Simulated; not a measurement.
# AlP (F-43m): modes against uniaxial strain along [001], part 2 of 3

Wanted: the shifts of the zone-centre modes of AlP (F-43m) with strain.

DFT PBE, scalar-relativistic, plane waves, PAW; PAW set soft_1.

So far. Step 3 (Tight relaxation): The forces vanish by symmetry and the pressure is 0.006 GPa, within the tolerances set. The cell now holds 20.88 Å³/atom.

The database entry behind the starting cell differs from later determinations by our own check (0.1 to 0.3 % short, probably kX units), so it need not match the best structure at ambient conditions.

## Step 4: Modes at rest

The modes at rest are the reference of the series, and the response to a field gives the dielectric tensor and the Born charges.

File input.yaml:

```yaml
crystal:
  lattice:
    - [0.0, 2.7535785374, 2.7535785374]
    - [2.7535785374, 0.0, 2.7535785374]
    - [2.7535785374, 2.7535785374, 0.0]
  atoms:
    - { symbol: Al, position: [0.0, 0.0, 0.0] }
    - { symbol: P, position: [0.75, 0.75, 0.75] }
kpoints:
  mp_grid: { grid: [12, 12, 12] }
hamiltonian:
  xc: pbe
  pseudopotentials: { kind: paw, paw: { folder: soft_1 } }
scf:
  occupations: { method: fixed }
output:
  eigenvalues: true
phonons:
  method: dfpt
  dielectric: true
  rigid_motions: translations
```

The run is started by

```console
$ dft run input.yaml --threads 4 --pin off --max-ram 10240MiB --backend cpu --events-out ev --progress --plain --runs-dir out
```

Numbers of over 12 decimals in the logs are rounded to 6 here.

Output:

```text
[...]
Crystal: 2 atoms, lattice volume = 41.756 Å³
Basis set: ecut = 420 eV, 869 PW (Γ), exchange–correlation on 54×54×54 points (8 copies of the dense FFT grid, shifted against one another)
Bands: 8, of which v1, the nominal top of the filled ones, is band 4 counted from 1 (3 counted from 0)
Symmetry: 24 space group operations
k-points: 280 of 1728 (irreducible under 4 space group operations, time reversal used)
[...]
SCF iter   1: F=—  HF=-1294.710626 eV  |F-HF|=—  |Δ(HF+E_count)|=         —  Δρ=4.35e-2  dr2=1.04e0  ethr=3.10e-3  ⟨swp⟩=5.4  Hψ=16572  notcnv=0  defer=529
[...]
SCF iter   8: F=-1294.445861 eV  HF=-1294.445861 eV  |F-HF|=2.27e-13  |Δ(HF+E_count)|=  9.50e-11  Δρ=1.62e-7  dr2=7.35e-12  ethr=1.25e-12  ⟨swp⟩=10.5  Hψ=18977  notcnv=0
SCF 1 converged in 8 iterations: F = -1294.445861 eV  dr2 = 7.35e-12
[...]
NSCF: frozen V_eff on 1 k-points
DFPT response loops at Γ: preconditioner auto → none (the input reference at scf.mixing.eps_inf says where Resta's filter doesn't serve); β = 0.50; Broyden in place of MSR1
── the response to a field inside a basis, on 12×12×12 k-points: an SCF that follows is theirs, and a resumed run solves both again ──
Bands: 5, of which v1, the nominal top of the filled ones, is band 4 counted from 1 (3 counted from 0)
k-points: 182 of 1728 (irreducible under 6 space group operations, time reversal used)
[...]
Eigensolver: Dense (182 Hₖ)
SCF iter   1: F=—  HF=-1294.445346 eV  |F-HF|=—  |Δ(HF+E_count)|=         —  Δρ=2.12e-5  dr2=4.49e-8  ethr=1.00e-1
[...]
SCF iter   2: F=-1294.445347 eV  HF=-1294.445346 eV  |F-HF|=1.01e-7  |Δ(HF+E_count)|=   2.91e-7  Δρ=1.09e-5  dr2=1.17e-8  ethr=5.61e-10
SCF 1 converged in 2 iterations: F = -1294.445347 eV  dr2 = 1.17e-8
[...]
SCF converged after 8 iterations
Free energy (F): -1294.445861 eV
[...]
Internal energy: -1294.445861 eV  (E = F + TS)
E sigma→0 (E₀):  -1294.445861 eV
Fermi energy:    4.786908 eV
[...]
--- Band table (eV; the first three rows and the last of 280) ---
[...]
--- Phonons (Γ-DFPT): 2 representative perturbations + reference, on 280 of 1728 k-points (Σ response iterations 6) ---
  k mesh reduced under 4 symmetry operations, with k and −k counted as one. Each operation leaves every solved perturbation unchanged. A smaller set is not considered because the run solves the response to a homogeneous field
  ASR residual: 3.167e-5 → 0.000e0 eV/Å²; symmetrization residual: 5.355e-7 eV/Å²
  ASR residual per site (eV/Å²): 1.56e-5 3.17e-5
  Γ frequencies (cm⁻¹): 0.00 0.00 0.00 426.46 426.46 426.46
  ε∞ (high-frequency dielectric tensor):
        8.119307     0.000000     0.000000
        0.000000     8.119307     0.000000
        0.000000     0.000000     8.119307
  ε⁰ (static dielectric tensor: ions relaxed, cell fixed):
       10.383145     0.000000     0.000000
        0.000000    10.383145    -0.000000
        0.000000    -0.000000    10.383145
  ε⁰ − ε∞ (ionic part):
        2.263838     0.000000    -0.000000
        0.000000     2.263838    -0.000000
       -0.000000    -0.000000     2.263838
  softest optical mode at Γ: 426.46 cm⁻¹; the repairs (sum rule, projections) moved no ω² at Γ by more than (0.56 cm⁻¹)²
  Born effective charges Z* (e; rows j = field, columns β = displacement):
    site 0:
         2.24459    0.00000   -0.00000
         0.00000    2.24459    0.00000
        -0.00000    0.00000    2.24459
    site 1:
        -2.24459   -0.00000    0.00000
        -0.00000   -2.24459   -0.00000
         0.00000   -0.00000   -2.24459
  Z* charge neutrality: 1.763e-5 e pre-enforcement
  solved inside a basis spanned on kpoints, on 12×12×12 k-points, its susceptibility summed on 16×16×16: ε∞ is read to err by 2.2e-2, Z* by 7.2e-3 e (field_mesh: kpoints solves on kpoints); Z* is corrected for what the basis lacks
  optical modes at Γ without the LO–TO term, one row a degenerate level:
      ω (cm⁻¹)  modes    IR ((D/Å)²/amu)
        426.46      3            24.1819
  optical modes at Γ + LO–TO along q̂ = [1.0000, 0.0000, 0.0000]:
      ω (cm⁻¹)  modes    IR ((D/Å)²/amu)
        426.46      2            16.1213
        482.26      1             8.0606
  optical modes at Γ + LO–TO along q̂ = [0.0000, 1.0000, 0.0000]:
      ω (cm⁻¹)  modes    IR ((D/Å)²/amu)
        426.46      2            16.1213
        482.26      1             8.0606
  optical modes at Γ + LO–TO along q̂ = [0.0000, 0.0000, 1.0000]:
      ω (cm⁻¹)  modes    IR ((D/Å)²/amu)
        426.46      2            16.1213
        482.26      1             8.0606
```

Run time: 14 s. Hardware: 4 threads of Arm Neoverse V2, shared host; peak memory 0.58 GiB.

Numbers from this step:

| Property | Result |
| --- | --- |
| sum-rule residual before enforcement | 3.17e-5 eV/Å² |
| miss of the charge sum rule | 1.76e-5 e |
| estimated error of the dielectric tensor | 0.02183 |
| estimated error of the Born charges | 0.007236 e |
| point group | -43m |
| highest optical mode at the zone centre (no LO-TO term) | 426.5 cm⁻¹ |
| lowest optical zone-centre mode | 426.5 cm⁻¹ |
| mean high-frequency dielectric constant | 8.119 |
| largest Born charge (third of the trace) | 2.245 e |
| mean static dielectric constant | 10.38 |
| top of the zone-centre spectrum with the field | 482.3 cm⁻¹ |

Without the LO-TO term. Patterns of degenerate modes are one choice out of their space. The modes at Γ (shares of kinetic energy by element, %):

```tsv
mode	frequency (cm⁻¹)	symmetry	Al %	P %
1	0.0	acoustic	47	53
2	0.0	acoustic	47	53
3	0.0	acoustic	47	53
4	426.5	T2	53	47
5	426.5	T2	53	47
6	426.5	T2	53	47
```

Displacements in mode 4 (426.5 cm⁻¹), the largest set to 1:
```
Al1  0.00  1.00 -0.10
P2   0.00 -0.87  0.09
```

Optical modes at the zone centre, without and with the macroscopic field of the longitudinal modes; each column is sorted by frequency, so a row need not hold one and the same mode. Modes with and without the field, by row:

```tsv
rank among optical modes	no field (cm⁻¹)	q along (1, 0, 0) (cm⁻¹)
1	426.5	426.5
2	426.5	426.5
3	426.5	482.3
```

Born charge (rows field, columns displacement) (e), principal values of the symmetric part by kind of site:

```tsv
atom	atoms with these values	low	middle	high	mean
Al1	1	2.24	2.24	2.24	2.24
P2	1	-2.24	-2.24	-2.24	-2.24
```

In full for P2:

```
-2.24  0.00  0.00
 0.00 -2.24  0.00
 0.00  0.00 -2.24
```

High-frequency dielectric tensor:

```
8.12 0.00 0.00
0.00 8.12 0.00
0.00 0.00 8.12
```

Static dielectric tensor (ions relaxed, fixed cell):

```
10.38  0.00  0.00
 0.00 10.38  0.00
 0.00  0.00 10.38
```

Transverse modes. Lines of the infrared spectrum (strongest = 100):

```tsv
position (cm⁻¹)	label	relative intensity
426	T2	100
```

Before it was imposed, the acoustic sum rule was missed by 3.2e-5 eV/Å² and the charge sum rule by 1.8e-5 e. Small misses are needed for a sound result but don't prove that mesh and cutoff are converged. The lowest optical mode is real, 426 cm⁻¹.

## Step 5: Relaxation of a member: uniaxial strain of +4 % along [001]

The cell takes a uniaxial strain of +4 % along [001]. The strained length and the angles are held, while the rest of the cell and the atoms relax.

input.yaml, the sections that differ from step 4:

```yaml
crystal:
  lattice:
    - [0.0, 2.7277463738, 2.863721679]
    - [2.7277463738, 0.0, 2.863721679]
    - [2.7277463738, 2.7277463738, 0.0]
  atoms:
    - { symbol: Al, position: [0.0, 0.0, 0.0] }
    - { symbol: P, position: [0.75, 0.75, 0.75] }
  conventional_axes: [[-1, 1, 1], [1, -1, 1], [1, 1, -1]]
output:
  forces: true
  stress: true
  eigenvalues: true
relax:
  adjacent_minimum: "off"
  f_tol: 0.001
  max_steps: 60
  cell: { stress_tol: 0.01, fix: [c, angles] }
# kpoints, hamiltonian, scf: as in step 4
# phonons: removed
```

Output:

```text
[...]
Crystal: 2 atoms, lattice volume = 42.616 Å³
Basis set: ecut = 420 eV, 853 PW (Γ), exchange–correlation on 54×54×54 points (8 copies of the dense FFT grid, shifted against one another)
Bands: 8, of which v1, the nominal top of the filled ones, is band 4 counted from 1 (3 counted from 0)
Symmetry: 8 space group operations
[...]
k-points: 163 of 1728 (time reversal used)
[...]
P = ⅓ Tr σ = -1.2352 GPa (-12.352 kbar)
--- Band table (eV; the first three rows and the last of 163) ---
[...]
--- Relaxed structure (3 steps of the walk, 3 accepted, 1 SCFs on fresh bases) ---
[...]
cell:  # Å, volume = 42.3630 Å³
    - [0, 2.719651, 2.863721679]
    - [2.719651, 0, 2.863721679]
    - [2.719651, 2.719651, 0]
  atoms:
    - { symbol: Al, position: [0, 0, 0] }
    - { symbol: P, position: [0.75, 0.75, 0.750000] }
[key lines of the parts left out:]
SCF converged after 5 iterations
Free energy (F): -1294.427364 eV
Fermi energy:    4.746069 eV
```

Run time: 5.4 s. Hardware: 4 threads; peak memory 0.4 GiB; 21 s of CPU time.

The steps of the relaxation:

```tsv
step	energy less that of the first step (eV)	largest force component (eV/Å)	pressure (GPa)	volume (Å³)
1	0.0000	0.0000	-1.68	42.62
2	-0.0004	0.0000	-1.32	42.41
3	-0.0004	0.0000	-1.23	42.36
4*	-0.0004	0.0000	-1.24	42.36
```

Relaxation steps marked * repeat the geometry before them on a plane-wave basis chosen anew for their cell, so energy and pressure can jump there.

Forces are held to the 8 operations that the run works with; a distortion that breaks them can't arise in this run.

```tsv
conventional cell, symmetrised	before	after	change
a (Å)	3.858	3.846	-0.3 %
b (Å)	3.858	3.846	-0.3 %
c (Å)	5.727	5.727	+0.0 %
volume (Å³/atom)	21.31	21.18	-0.6 %
```

The relaxed structure:

```cif
data_structure
_symmetry_space_group_name_H-M 'P 1'
_symmetry_Int_Tables_number 1
_cell_length_a 3.9494
_cell_length_b 3.9494
_cell_length_c 3.8462
_cell_angle_alpha 60.861
_cell_angle_beta 60.861
_cell_angle_gamma 58.279
_cell_volume 42.36
loop_
_atom_site_label
_atom_site_type_symbol
_atom_site_fract_x
_atom_site_fract_y
_atom_site_fract_z
_atom_site_occupancy
Al1 Al 0.00000 0.00000 0.00000 1
P2 P 0.75000 0.75000 0.75000 1
```

This step gave:

```yaml
pressure: -1.235 GPa
gap_on_the_k_mesh: 1.487 eV
volume_per_atom: 21.18 Å³
```

The forces vanish by symmetry.

## Step 6: Modes of this member: uniaxial strain of +4 % along [001]

The zone-centre modes follow for uniaxial strain of +4 % along [001], with the response to a field.

input.yaml, the sections that differ from step 5:

```yaml
crystal:
  lattice:
    - [0.0, 2.7196508148, 2.863721679]
    - [2.7196508148, 0.0, 2.863721679]
    - [2.7196508148, 2.7196508148, 0.0]
  atoms:
    - { symbol: Al, position: [0.0, 0.0, 0.0] }
    - { symbol: P, position: [0.75, 0.75, 0.75] }
output:
  eigenvalues: true
phonons:
  method: dfpt
  dielectric: true
  rigid_motions: translations
# kpoints, hamiltonian, scf: as in step 5
# relax: removed
```

Output:

```text
[...]
Crystal: 2 atoms, lattice volume = 42.363 Å³
Basis set: ecut = 420 eV, 837 PW (Γ), exchange–correlation on 54×54×54 points (8 copies of the dense FFT grid, shifted against one another)
Bands: 8, of which v1, the nominal top of the filled ones, is band 4 counted from 1 (3 counted from 0)
Symmetry: 8 space group operations
k-points: 868 of 1728 (irreducible under 1 space group operation, time reversal used)
[...]
SCF iter   1: F=—  HF=-1294.686573 eV  |F-HF|=—  |Δ(HF+E_count)|=         —  Δρ=4.28e-2  dr2=1.03e0  ethr=3.10e-3  ⟨swp⟩=5.4  Hψ=51315  notcnv=0  defer=1708
[...]
SCF iter   8: F=-1294.427364 eV  HF=-1294.427364 eV  |F-HF|=1.14e-12  |Δ(HF+E_count)|=  1.23e-10  Δρ=1.54e-7  dr2=6.94e-12  ethr=1.25e-12  ⟨swp⟩=10.1  Hψ=58927  notcnv=0
SCF 1 converged in 8 iterations: F = -1294.427364 eV  dr2 = 6.94e-12
[...]
Bands: 5, of which v1, the nominal top of the filled ones, is band 4 counted from 1 (3 counted from 0)
k-points: 468 of 1728 (irreducible under 2 space group operations, time reversal used)
[...]
Eigensolver: Dense (468 Hₖ)
SCF iter   1: F=—  HF=-1294.426919 eV  |F-HF|=—  |Δ(HF+E_count)|=         —  Δρ=2.26e-5  dr2=4.20e-8  ethr=1.00e-1
[...]
SCF iter   2: F=-1294.426919 eV  HF=-1294.426919 eV  |F-HF|=1.09e-7  |Δ(HF+E_count)|=   3.15e-7  Δρ=1.15e-5  dr2=1.08e-8  ethr=5.25e-10
SCF 1 converged in 2 iterations: F = -1294.426919 eV  dr2 = 1.08e-8
[...]
SCF converged after 8 iterations
Free energy (F): -1294.427364 eV
[...]
Internal energy: -1294.427364 eV  (E = F + TS)
E sigma→0 (E₀):  -1294.427364 eV
Fermi energy:    4.746069 eV
[...]
--- Band table (eV; the first three rows and the last of 868) ---
[...]
k mesh reduced under 1 symmetry operation, with k and −k counted as one. Each operation leaves every solved perturbation unchanged. A smaller set is not considered because the run solves the response to a homogeneous field
  ASR residual: 6.913e-5 → 0.000e0 eV/Å²; symmetrization residual: 1.290e-6 eV/Å²
  ASR residual per site (eV/Å²): 1.72e-5 6.91e-5
  Γ frequencies (cm⁻¹): 0.00 0.00 0.00 415.68 415.68 420.86
  ε∞ (high-frequency dielectric tensor):
        8.099067    -0.000000    -0.000000
       -0.000000     8.099067     0.000000
       -0.000000     0.000000     8.397480
  ε⁰ (static dielectric tensor: ions relaxed, cell fixed):
       10.344849    -0.000000    -0.000000
       -0.000000    10.344849    -0.000000
       -0.000000    -0.000000    11.012227
  ε⁰ − ε∞ (ionic part):
        2.245782    -0.000000    -0.000000
       -0.000000     2.245782    -0.000000
       -0.000000    -0.000000     2.614747
[...]
Born effective charges Z* (e; rows j = field, columns β = displacement):
    site 0:
         2.19486   -0.00000   -0.00000
        -0.00000    2.19486    0.00000
        -0.00000   -0.00000    2.39785
    site 1:
        -2.19486    0.00000    0.00000
         0.00000   -2.19486   -0.00000
         0.00000    0.00000   -2.39785
  Z* charge neutrality: 6.682e-4 e pre-enforcement
[...]
optical modes at Γ without the LO–TO term, one row a degenerate level:
      ω (cm⁻¹)  modes    IR ((D/Å)²/amu)
        415.68      2            15.4148
        420.86      1             9.1990
  optical modes at Γ + LO–TO along q̂ = [1.0000, 0.0000, 0.0000]:
      ω (cm⁻¹)  modes    IR ((D/Å)²/amu)
        415.68      1             7.7074
        420.86      1             9.1990
        469.79      1             7.7074
  optical modes at Γ + LO–TO along q̂ = [0.0000, 1.0000, 0.0000]:
      ω (cm⁻¹)  modes    IR ((D/Å)²/amu)
        415.68      1             7.7074
        420.86      1             9.1990
        469.79      1             7.7074
  optical modes at Γ + LO–TO along q̂ = [0.0000, 0.0000, 1.0000]:
      ω (cm⁻¹)  modes    IR ((D/Å)²/amu)
        415.68      2            15.4148
        481.95      1             9.1990
```

The job ended after 46 s (4 threads; peak memory 1.2 GiB).

Numbers from this step:

```
sum-rule residual before enforcement                    : 6.91e-5 eV/Å²
miss of the charge sum rule                             : 6.68e-4 e
estimated error of the dielectric tensor                : 0.02252
estimated error of the Born charges                     : 0.008470 e
point group                                             : -42m
highest optical mode at the zone centre (no LO-TO term) : 420.9 cm⁻¹
lowest optical zone-centre mode                         : 415.7 cm⁻¹
mean high-frequency dielectric constant                 : 8.199
largest Born charge (third of the trace)                : 2.263 e
mean static dielectric constant                         : 10.57
top of the zone-centre spectrum with the field          : 481.9 cm⁻¹
```

Without the LO-TO term. Patterns of degenerate modes are one choice out of their space. Modes at Γ, with each element's share of the kinetic energy:

```tsv
mode	frequency (cm⁻¹)	symmetry	Al %	P %
1	0.0	acoustic	47	53
2	0.0	acoustic	47	53
3	0.0	acoustic	47	53
4	415.7	E	53	47
5	415.7	E	53	47
6	420.9	B2	53	47
```

Transverse modes. Lines of the infrared spectrum (strongest = 100):

```tsv
position (cm⁻¹)	label	relative intensity
416	E	100
421	B2	60
```

Without the LO-TO term the lowest optical mode is real, 416 cm⁻¹, and the highest lies at 420.9 cm⁻¹.

## Step 7: A member of the series: uniaxial strain of -4 % along [001]

The cell takes a uniaxial strain of -4 % along [001]. The strained length and the angles are held, while the rest of the cell and the atoms relax.

input.yaml, the sections that differ from step 6:

```yaml
crystal:
  lattice:
    - [0.0, 2.7817846639, 2.6434353958]
    - [2.7817846639, 0.0, 2.6434353958]
    - [2.7817846639, 2.7817846639, 0.0]
  atoms:
    - { symbol: Al, position: [0.0, 0.0, 0.0] }
    - { symbol: P, position: [0.75, 0.75, 0.75] }
  conventional_axes: [[-1, 1, 1], [1, -1, 1], [1, 1, -1]]
output:
  forces: true
  stress: true
  eigenvalues: true
relax:
  adjacent_minimum: "off"
  f_tol: 0.001
  max_steps: 60
  cell: { stress_tol: 0.01, fix: [c, angles] }
# kpoints, hamiltonian, scf: as in step 6
# phonons: removed
```

Output:

```text
[...]
Crystal: 2 atoms, lattice volume = 40.912 Å³
Basis set: ecut = 420 eV, 821 PW (Γ), exchange–correlation on 54×54×54 points (8 copies of the dense FFT grid, shifted against one another)
Bands: 8, of which v1, the nominal top of the filled ones, is band 4 counted from 1 (3 counted from 0)
Symmetry: 8 space group operations
[...]
k-points: 163 of 1728 (time reversal used)
[...]
P = ⅓ Tr σ = 1.0311 GPa (10.311 kbar)
--- Band table (eV; the first three rows and the last of 163) ---
[...]
--- Relaxed structure (3 steps of the walk, 3 accepted, 1 SCFs on fresh bases) ---
[...]
cell:  # Å, volume = 41.2016 Å³
    - [0, 2.791628, 2.6434353958]
    - [2.791628, 0, 2.6434353958]
    - [2.791628, 2.791628, 0]
  atoms:
    - { symbol: Al, position: [0, 0, 0] }
    - { symbol: P, position: [0.75, 0.75, 0.75] }
[key lines of the parts left out:]
SCF converged after 5 iterations
Free energy (F): -1294.428891 eV
Fermi energy:    5.076352 eV
```

It took 5.2 s on 4 threads; peak memory 0.4 GiB.

(Part 2 of 3 ends here.)

[Logs are printed without paths, hosts, clocks, repeated set-up lines and the standing remarks that a program may print on its own settings, such as how far it seeks lower states.]

[Hosts, paths, dates, database ids (printed as entryN), source tags and the programs' standing remarks are cut or masked in the printed files.]
